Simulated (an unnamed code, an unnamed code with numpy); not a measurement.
## MgO (Periclase): band edges, effective masses and transport

Wanted: the gap, valleys, effective masses and constant-relaxation-time transport of MgO (Periclase).

Main program and level: unnamed code; DFT PBEsol, scalar-relativistic, plane waves, PAW.

The experiments to compare with:

“Disentangling orbital and spin exchange interactions for Co2+ on a rocksalt lattice” (2018, arxiv:1807.05012) reports for MgO, rocksalt, by powder X-ray diffraction (polycrystalline end member, 300 K): lattice constant a (cubic cell parameter) 4.2118 ± 0.0001 Å [room-temperature value].

“Electronic structure of alkaline earth and post-transition metal oxides” (2009, arxiv:0908.1581) quotes from earlier work for MgO, rocksalt (bulk crystal): band gap (literature experimental gap) 7.83 eV [Literature value based on experiment; other listed experimental values range from 7.7 to …].

This is a report of a sequence of runs, with most program output left out.

The database entry behind the starting cell differs from later determinations by our own check (about 0.1 % long), so it need not match the best structure at ambient conditions.

## Step 1: The structure

The structure is cubic, space group Fm-3m (No. 225). Conventional cell: a = 4.217 Å, b = 4.217 Å, c = 4.217 Å, α = 90.00°, β = 90.00°, γ = 90.00°. Nearest to Mg lie 6 O at 2.11 Å. Nearest to O lie 6 Mg at 2.11 Å. Farther neighbours and most contacts between anions are not listed.

## Step 2: A first look on a coarse mesh

A coarse mesh with broad smearing shows cheaply whether there is a gap and how far the cell is from rest. The later settings follow from it.

input.yaml

```yaml
crystal:
  lattice:
    - [0.0, 2.1085, 2.1085]
    - [2.1085, 0.0, 2.1085]
    - [2.1085, 2.1085, 0.0]
  atoms:
    - { symbol: Mg, position: [0.0, 0.0, 0.0] }
    - { symbol: O, position: [0.5, 0.5, 0.5] }
kpoints:
  mp_grid: { grid: [8, 8, 8] }
hamiltonian:
  xc: pbesol
scf:
  occupations: { method: gaussian, width: 0.1 }
output:
  forces: true
  stress: true
  eigenvalues: true
```

Command:

```bash
$ dft run input.yaml --threads 16 --pin off --max-ram 61440MiB --backend cuda --events-out ev --progress --plain --runs-dir out
```

Wall time 1.5 s (1 × NVIDIA GB200 with 16 threads of Arm Neoverse V2, shared host); peak memory 1 GiB; 1.9 s of CPU time.

This step gave:

- free energy: -2475.8713 eV
- pressure: -0.3264 GPa
- energy per atom: -1237.9356 eV
- volume per atom: 9.374 Å³
- VBM k: 0, 0, 0
- CBM k: 0, 0, 0
- gap on the ground-state mesh: 4.600 eV
- direct gap on the ground-state mesh: 4.600 eV

The cell starts near rest (-0.3 GPa), and the mesh shows a gap of 4.60 eV.

## Step 3: Relaxing the structure

Gaps and masses hang on the geometry, which is therefore relaxed at this level first.

input.yaml, the sections that differ from step 2:

```yaml
kpoints:
  mp_grid: { grid: [10, 10, 10] }
scf:
  occupations: { method: gaussian, width: 0.02 }
relax:
  adjacent_minimum: "off"
  f_tol: 0.005
  max_steps: 80
  cell: { stress_tol: 0.05 }
# crystal, hamiltonian, output: as in step 2
```

Run time: 2.4 s. Hardware: 1 × NVIDIA GB200 with 16 threads; peak memory 1.1 GiB.

Little changed from the start: no atom moved by 0.005 Å and no cell edge by 0.1 %.

This step gave:

```
free energy                         : -2475.8714 eV
pressure                            : -0.01625 GPa
energy per atom                     : -1237.9357 eV
volume per atom                     : 9.356 Å³
gap on the ground-state mesh        : 4.619 eV
direct gap on the ground-state mesh : 4.619 eV
```

## Step 4: Tighter thresholds

The runs that follow take small differences, which need a base closer to rest than an ordinary relaxation gives.

input.yaml, the sections that differ from step 3:

```yaml
crystal:
  lattice:
    - [0.0, 2.1071293803, 2.1071293803]
    - [2.1071293803, 0.0, 2.1071293803]
    - [2.1071293803, 2.1071293803, 0.0]
  atoms:
    - { symbol: Mg, position: [0.0, 0.0, 0.0] }
    - { symbol: O, position: [0.5, 0.5, 0.5] }
scf:
  occupations: { method: fixed }
relax:
  adjacent_minimum: "off"
  f_tol: 0.001
  max_steps: 60
  cell: { stress_tol: 0.01 }
# kpoints, hamiltonian, output: as in step 3
```

It took 1.9 s on 1 × NVIDIA GB200 with 16 threads; peak memory 0.98 GiB.

Little changed from the start: no atom moved by 0.005 Å and no cell edge by 0.1 %.

This step gave:

```yaml
pressure: -0.009412 GPa
volume_per_atom: 9.355 Å³
```

## Step 5: Band mesh and path

Transport needs the bands over the whole zone. They are solved at fixed density on 20×20×20 points, with empty bands.

input.yaml

```yaml
crystal:
  lattice:
    - [0.0, 2.1070990696, 2.1070990696]
    - [2.1070990696, 0.0, 2.1070990696]
    - [2.1070990696, 2.1070990696, 0.0]
  atoms:
    - { symbol: Mg, position: [0.0, 0.0, 0.0] }
    - { symbol: O, position: [0.5, 0.5, 0.5] }
kpoints:
  mp_grid: { grid: [10, 10, 10] }
  band_path:
    path:
      - [[0.0, 0.0, 0.0], [0.5, 0.0, 0.5], [0.5, 0.25, 0.75], [0.375, 0.375, 0.75], [0.0, 0.0, 0.0], [0.5, 0.5, 0.5], [0.625, 0.25, 0.625], [0.5, 0.25, 0.75], [0.5, 0.5, 0.5], [0.375, 0.375, 0.75]]
      - [[0.625, 0.25, 0.625], [0.5, 0.0, 0.5]]
    npoints: 8
hamiltonian:
  xc: pbesol
scf:
  occupations: { method: gaussian, width: 0.01 }
  n_extra_bands: 8
output:
  eigenvalues: true
  boltztrap: { nscf_kmesh: [20, 20, 20] }
checkpoint:
  read: start.run
  write: ck
  compress: false
  write_wavefunctions: false
  write_every: 100000
```

Elapsed: 1.6 s, on 1 × NVIDIA GB200 with 16 threads; peak memory 1 GiB; 2.6 s of CPU time.

The electronic bands at the labelled points (eV, zero at the Fermi level of the run; v1 is the highest filled band, c1 the lowest empty one):

| point | v3 | v2 | v1 | c1 |
| --- | --- | --- | --- | --- |
| Γ | -2.31 | -2.31 | -2.31 | 2.31 |
| halfway | -4.97 | -3.05 | -3.05 | 5.66 |
| X | -6.42 | -3.67 | -3.67 | 6.64 |
| halfway | -6.12 | -4.22 | -3.89 | 7.53 |
| W | -5.29 | -5.29 | -4.10 | 9.19 |
| halfway | -5.69 | -5.03 | -3.78 | 8.21 |
| K | -5.83 | -5.04 | -3.46 | 7.63 |
| halfway | -5.28 | -3.50 | -2.71 | 5.75 |
| Γ | -2.31 | -2.31 | -2.31 | 2.31 |
| halfway | -5.00 | -2.65 | -2.65 | 4.67 |
| L | -6.97 | -2.97 | -2.97 | 5.43 |
| halfway | -6.50 | -4.06 | -3.16 | 6.81 |
| U | -5.83 | -5.04 | -3.46 | 7.63 |
| halfway | -5.69 | -5.03 | -3.78 | 8.21 |
| W | -5.29 | -5.29 | -4.10 | 9.19 |
| halfway | -6.35 | -4.26 | -3.30 | 7.22 |
| L | -6.97 | -2.97 | -2.97 | 5.43 |
| halfway | -6.50 | -4.06 | -3.16 | 6.81 |
| K | -5.83 | -5.04 | -3.46 | 7.63 |
| jump to U | -5.83 | -5.04 | -3.46 | 7.63 |
| halfway | -6.27 | -4.12 | -3.61 | 7.04 |
| X | -6.42 | -3.67 | -3.67 | 6.64 |

The path shows a direct gap of 4.62 eV (valence top at Γ, conduction bottom at Γ).

## Step 6: Curvature at the band edges

The curvature is taken from levels at small steps around each extremum, in 13 directions and at two step lengths.

input.yaml, the sections that differ from step 5:

```yaml
kpoints:
  mp_grid: { grid: [10, 10, 10] }
output:
  eigenvalues: true
  eigenstates:
    kpoints:
      - [0.0, 0.0, 0.0]
      - [0.0, 0.002682842, 0.002682842]
      - [0.002682842, 0.0, 0.002682842]
      - [0.002682842, 0.002682842, 0.0]
      - [0.001897056, 0.001897056, 0.003794111]
      - [-0.001897056, 0.001897056, 0.0]
      - [0.001897056, 0.003794111, 0.001897056]
      - [-0.001897056, 0.0, 0.001897056]
      [... 98 more points cut here ...]
# crystal, hamiltonian, scf, checkpoint: as in step 5
```

Wall time 1.4 s (1 × NVIDIA GB200 with 16 threads); peak memory 0.97 GiB; 2.1 s of CPU time.

Numbers from this step:

- gap: 4.619 eV
- least direct gap at the extrema: 4.619 eV

Principal masses from central differences at 0.008 and 0.03 1/Å; none where several bands meet, where no mass tensor could be fitted or where the gap at the point is too small for a parabola. Band extrema:

| band | point | k1 | k2 | k3 | valleys in the zone | degeneracy | E - E_VBM (eV) | direct gap there (eV) | m1 (m_e) | m2 (m_e) | m3 (m_e) | DOS mass of one valley (m_e) | conductivity mass (m_e) | non-parabolicity (1/eV) |
| --- | --- | --- | --- | --- | --- | --- | --- | --- | --- | --- | --- | --- | --- | --- |
| conduction | (0,0,0) | 0 | 0 | 0 | 1 | 1 | 4.619 | 4.619 | 0.341 | 0.341 | 0.341 | 0.341 | 0.341 | - |
| valence | (0,0,0) | 0 | 0 | 0 | 1 | 3 | 0 | 4.619 | - | - | - | - | - | - |

Cartesian directions of the cell. Directional masses, by row:

| band | point | branch from the edge | offset from the edge (eV) | m along 100 (m_e) | m along 010 (m_e) | m along 001 (m_e) | m along 110 (m_e) | m along 101 (m_e) | m along 011 (m_e) | m along 111 (m_e) |
| --- | --- | --- | --- | --- | --- | --- | --- | --- | --- | --- |
| conduction | (0,0,0) | 1 | 0 | 0.341 | 0.341 | 0.341 | 0.341 | 0.341 | 0.341 | 0.341 |
| valence | (0,0,0) | 1 | 0 | 2.08 | 2.08 | 2.08 | 5.65 | 5.65 | 5.65 | 3.6 |
| valence | (0,0,0) | 2 | 0 | 2.08 | 2.08 | 2.08 | 2.08 | 2.08 | 2.08 | 3.6 |
| valence | (0,0,0) | 3 | 0 | 0.381 | 0.381 | 0.381 | 0.342 | 0.342 | 0.342 | 0.33 |

The refined gap is 4.619 eV, within a few meV of the value on the ground-state mesh. The valence top is threefold here, which spin–orbit coupling would split.

## Step 7: Transport from the interpolated bands

The bands are interpolated by star functions and summed on a fine mesh. With rigid bands and one relaxation time τ, the Seebeck coefficient is free of τ and the conductivities scale with it.

This step: DFT PBEsol, scalar-relativistic, plane waves, PAW (unnamed code with numpy post-processing).

Numbers from this step:

* hole density-of-states mass at 300 K: 5.1 m_e, all valleys
* electron density-of-states mass at 300 K: 0.347 m_e, all valleys; rough where light
* gap used: 4.619 eV

Rigid bands, constant relaxation time; rows that the mesh does not resolve are left out; x, y and z agree. Transport, by row, the first 40 of 46 rows:

| T (K) | doping (cm^-3, + holes) | mu - E_VBM (eV) | S x (uV/K) | sigma/tau x (1/(Ω m s)) | kappa_e/tau x (W/(m K s)) | S² sigma/tau x (W/(m K² s)) | R_H, B along z (cm³/C) | Lorenz number (1e-8 V²/K²) | conductivity mass (m_e) | minority/majority carriers | mean S with tau ~ 1/DOS (uV/K) |
| --- | --- | --- | --- | --- | --- | --- | --- | --- | --- | --- | --- |
| 300 | -1.00e21 | 5.493 | -11.8 | 5.64e19 | 4.15e14 | 7.80e9 | -0.00624 | 2.45 | 0.5 | 1.50e-93 | -3.9 |
| 300 | -3.00e20 | 5.051 | -24.7 | 2.03e19 | 1.47e14 | 1.24e10 | -0.0208 | 2.42 | 0.417 | 1.40e-85 | -6.8 |
| 300 | -1.00e20 | 4.835 | -49.3 | 7.45e18 | 5.21e13 | 1.81e10 | -0.0624 | 2.33 | 0.378 | 1.70e-81 | -31 |
| 300 | -3.00e19 | 4.713 | -99.8 | 2.34e18 | 1.51e13 | 2.33e10 | -0.208 | 2.14 | 0.361 | 6.40e-79 | -70.8 |
| 300 | -3.00e18 | 4.611 | -265.6 | 2.41e17 | 1.36e12 | 1.70e10 | -2.07 | 1.88 | 0.351 | 3.40e-76 | -221.3 |
| 300 | -1.00e18 | 4.579 | -357.4 | 8.04e16 | 4.46e11 | 1.03e10 | -6.22 | 1.85 | 0.351 | 3.50e-75 | -311.7 |
| 300 | -1.00e17 | 4.518 | -554.5 | 8.05e15 | 4.43e10 | 2.47e9 | -62.1 | 1.83 | 0.35 | 3.70e-73 | -508.2 |
| 300 | 1.00e17 | 0.206 | 907.6 | 1.24e15 | 6.92e9 | 1.03e9 | 82.7 | 1.85 | 2.26 | 3.70e-73 | 859.7 |
| 300 | 1.00e18 | 0.1464 | 709.2 | 1.24e16 | 6.92e10 | 6.26e9 | 8.27 | 1.85 | 2.26 | 3.70e-75 | 661.3 |
| 300 | 3.00e18 | 0.118 | 614.6 | 3.73e16 | 2.08e11 | 1.41e10 | 2.76 | 1.85 | 2.26 | 4.10e-76 | 566.8 |
| 300 | 1.00e19 | 0.0866 | 511 | 1.24e17 | 6.93e11 | 3.25e10 | 0.827 | 1.86 | 2.26 | 3.70e-77 | 463.4 |
| 300 | 3.00e19 | 0.0576 | 416.9 | 3.74e17 | 2.08e12 | 6.49e10 | 0.275 | 1.86 | 2.26 | 4.00e-78 | 369.7 |
| 300 | 1.00e20 | 0.0244 | 314.8 | 1.25e18 | 7.01e12 | 1.24e11 | 0.082 | 1.87 | 2.26 | 3.30e-79 | 269.2 |
| 300 | 3.00e20 | -0.0099 | 224.6 | 3.75e18 | 2.16e13 | 1.89e11 | 0.027 | 1.92 | 2.25 | 2.90e-80 | 182.7 |
| 300 | 1.00e21 | -0.0608 | 135.1 | 1.25e19 | 7.70e13 | 2.28e11 | 0.0079 | 2.05 | 2.25 | 1.20e-81 | 100.4 |
| 600 | -1.00e21 | 5.489 | -24.3 | 5.64e19 | 8.16e14 | 3.32e10 | -0.00624 | 2.41 | 0.5 | 6.60e-47 | -7.9 |
| 600 | -3.00e20 | 5.045 | -49.1 | 2.02e19 | 2.82e14 | 4.86e10 | -0.0208 | 2.33 | 0.419 | 1.20e-42 | -20.9 |
| 600 | -1.00e20 | 4.825 | -93.1 | 7.34e18 | 9.51e13 | 6.36e10 | -0.0625 | 2.16 | 0.384 | 2.50e-40 | -61.5 |
| 600 | -3.00e19 | 4.691 | -168.5 | 2.29e18 | 2.72e13 | 6.50e10 | -0.208 | 1.98 | 0.369 | 1.10e-38 | -128.8 |
| 600 | -1.00e19 | 4.611 | -253.2 | 7.74e17 | 8.77e12 | 4.96e10 | -0.625 | 1.89 | 0.364 | 1.60e-37 | -208.9 |
| 600 | -3.00e18 | 4.54 | -353.2 | 2.34e17 | 2.59e12 | 2.91e10 | -2.08 | 1.85 | 0.362 | 2.10e-36 | -306.9 |
| 600 | -1.00e18 | 4.481 | -446.8 | 7.79e16 | 8.60e11 | 1.56e10 | -6.24 | 1.84 | 0.362 | 1.90e-35 | -399.8 |
| 600 | -1.00e17 | 4.361 | -644.7 | 7.80e15 | 8.58e10 | 3.24e9 | -62.4 | 1.83 | 0.361 | 2.00e-33 | -597.5 |
| 600 | 1.00e17 | 0.4678 | 998 | 1.23e15 | 1.39e10 | 1.23e9 | 78 | 1.88 | 2.28 | 2.00e-33 | 948.6 |
| 600 | 1.00e18 | 0.3487 | 799.6 | 1.23e16 | 1.39e11 | 7.89e9 | 7.8 | 1.88 | 2.28 | 2.00e-35 | 750.2 |
| 600 | 3.00e18 | 0.2919 | 705 | 3.70e16 | 4.17e11 | 1.84e10 | 2.6 | 1.88 | 2.28 | 2.20e-36 | 655.5 |
| 600 | 1.00e19 | 0.2295 | 601.3 | 1.23e17 | 1.39e12 | 4.46e10 | 0.78 | 1.88 | 2.28 | 2.00e-37 | 551.9 |
| 600 | 3.00e19 | 0.1723 | 506.8 | 3.70e17 | 4.18e12 | 9.51e10 | 0.26 | 1.88 | 2.28 | 2.20e-38 | 457.5 |
| 600 | 1.00e20 | 0.1086 | 403.7 | 1.23e18 | 1.40e13 | 2.01e11 | 0.0778 | 1.89 | 2.28 | 1.90e-39 | 354.7 |
| 600 | 3.00e20 | 0.0477 | 310.8 | 3.70e18 | 4.23e13 | 3.57e11 | 0.0258 | 1.91 | 2.29 | 2.00e-40 | 262.8 |
| 600 | 1.00e21 | -0.0286 | 213.2 | 1.23e19 | 1.45e14 | 5.58e11 | 0.00764 | 1.97 | 2.3 | 1.30e-41 | 167.7 |
| 900 | -3.00e20 | 5.035 | -72.4 | 1.99e19 | 4.02e14 | 1.05e11 | -0.0209 | 2.24 | 0.424 | 3.40e-28 | -36.3 |
| 900 | -1.00e20 | 4.806 | -129.9 | 7.19e18 | 1.33e14 | 1.21e11 | -0.0626 | 2.05 | 0.392 | 2.00e-26 | -89.2 |
| 900 | -3.00e19 | 4.653 | -215.8 | 2.23e18 | 3.84e13 | 1.04e11 | -0.209 | 1.91 | 0.379 | 4.70e-25 | -170.5 |
| 900 | -1.00e19 | 4.549 | -304.7 | 7.52e17 | 1.26e13 | 6.99e10 | -0.626 | 1.86 | 0.375 | 5.40e-24 | -257 |
| 900 | -3.00e18 | 4.449 | -406.3 | 2.27e17 | 3.75e12 | 3.74e10 | -2.09 | 1.84 | 0.373 | 6.50e-23 | -357.7 |
| 900 | -1.00e18 | 4.362 | -500.4 | 7.56e16 | 1.25e12 | 1.89e10 | -6.26 | 1.83 | 0.373 | 6.00e-22 | -451.4 |
| 900 | -1.00e17 | 4.183 | -698.5 | 7.57e15 | 1.25e11 | 3.69e9 | -62.6 | 1.83 | 0.372 | 6.10e-20 | -649.4 |
| 900 | 1.00e17 | 0.7516 | 1054 | 1.21e15 | 2.07e10 | 1.34e9 | 74.7 | 1.9 | 2.33 | 6.10e-20 | 999.6 |
| 900 | 1.00e18 | 0.573 | 855.4 | 1.21e16 | 2.07e11 | 8.85e9 | 7.47 | 1.9 | 2.33 | 6.10e-22 | 801.2 |

Mean of the diagonal. Seebeck coefficient against p-type doping:

| p-type doping (cm^-3) | 300 K (μV/K) | 600 K (μV/K) | 900 K (μV/K) |
| --- | --- | --- | --- |
| 1.0e17 | 908 | 998 | 1054 |
| 1.0e18 | 709 | 800 | 855 |
| 3.0e18 | 615 | 705 | 761 |
| 1.0e19 | 511 | 601 | 657 |
| 3.0e19 | 417 | 507 | 562 |
| 1.0e20 | 315 | 404 | 459 |
| 3.0e20 | 225 | 311 | 366 |
| 1.0e21 | 135 | 213 | 266 |

Density of states against energy, zero at the valence-band maximum; read off at these points:

| energy (eV) | density of states (states/eV/cell) |
| --- | --- |
| -1.40 | 2.02 |
| -1.20 | 2.54 |
| -1.00 | 2.67 |
| -0.80 | 2.81 |
| -0.70 | 2.93 |
| -0.60 | 2.16 |
| -0.40 | 1.27 |
| -0.20 | 0.751 |
| 0.00 | 0.095 |
| 0.20 | 0 |
| 0.40 | 0 |
| 0.60 | 0 |
| 0.80 | 0 |
| 1.00 | 0 |
| 1.20 | 0 |
| 1.40 | 0 |
| 1.60 | 0 |
| 1.80 | 0 |
| 2.00 | 0 |
| 2.20 | 0 |
| 2.40 | 0 |
| 2.60 | 0 |
| 2.80 | 0 |
| 3.00 | 0 |
| 3.20 | 0 |
| 3.40 | 0 |
| 3.60 | 0 |
| 3.80 | 0 |
| 4.00 | 0 |
| 4.20 | 0 |
| 4.40 | 0 |
| 4.60 | 0.00100 |
| 4.80 | 0.011 |
| 5.00 | 0.0195 |
| 5.20 | 0.0265 |
| 5.40 | 0.034 |
| 5.60 | 0.0440 |
| 5.80 | 0.0525 |
| 6.00 | 0.0655 |

Settings: bands on 20×20×20 points, 1607 star functions (5 a point), sums on 120×120×120; no shift of the gap.

The thermal density-of-states mass of electrons, 0.35 mₑ, agrees with 0.34 mₑ from the curvature and the valley count.

## Step 8: Summary of results

```json
{"gap": "4.619 eV, direct", "valence-band maximum": "k = (0, 0, 0)", "conduction-band minimum": "k = (0, 0, 0)", "electron masses (mₑ)": "0.341, 0.341, 0.341", "hole masses along [100], from the top branch down (mₑ)": "2.08, 2.08, 0.381", "hole masses along [111], from the top branch down (mₑ)": "3.6, 3.6, 0.33", "Seebeck coefficient at 300 K, p-type 1e19 cm⁻³ (x, y, z)": "511, 511, 511 µV/K"}
```

In words: MgO (Periclase) has a direct gap of 4.62 eV at this level, from k = (0, 0, 0) to k = (0, 0, 0), with conductivity masses of 0.34 mₑ (from the curvature) for electrons and 2.3 mₑ (thermal average) for holes. The conduction valley is nearly isotropic. The valence top is 3-fold degenerate, so holes have several branches whose masses depend on direction. At 1e20 cm⁻³ and 300 K the power factor over τ is larger for holes, by a factor of 6.9; equal relaxation times are assumed, which favours heavy bands. Between 1e17 and 1e18 cm⁻³ the Seebeck coefficient of holes falls by 198 µV/K, the (k/e) ln 10 = 198 µV/K a decade of a non-degenerate gas. Semilocal functionals usually give gaps that are too small, and light masses that are too light along with them. Without spin–orbit coupling the valence top is threefold; the coupling would split off one band and change the heavy-hole masses. Heavy hole masses rest on level differences of a few meV, which the changing plane-wave count disturbs at this cutoff; they can be off by a quarter.

Computed beside measured:

| quantity | measured | PBEsol |
| --- | --- | --- |
| lattice constant a (Å) | 4.2118 | 4.214 (+0.1 %) |
| band gap (least gap) (eV) | 7.83 | 4.62 (-3.21 eV) |

Measured values from arxiv:1807.05012 (2018) and arxiv:0908.1581 (2009).

Verdict: The lattice constant a is off by +0.1 %: good agreement. The band gap is off by -3.21 eV: a clear miss. Local and semilocal functionals usually give gaps below the measured ones. Zero-point and thermal motion shift the measured gap. The grades are ours: good and fair within 0.7 and 1.5 % for the lattice constant a. Zero-point motion and thermal expansion (measured at up to 300 K) are not in the computed lattice constants.

[Launcher and loader lines and one remark on files are left out of these logs.]

[Logs are printed without paths, hosts, clocks, repeated set-up lines and the standing remarks that a program may print on its own settings, such as how far it seeks lower states.]

[Hosts, paths, dates, database ids (printed as entryN), source tags and the programs' standing remarks are cut or masked in the printed files.]
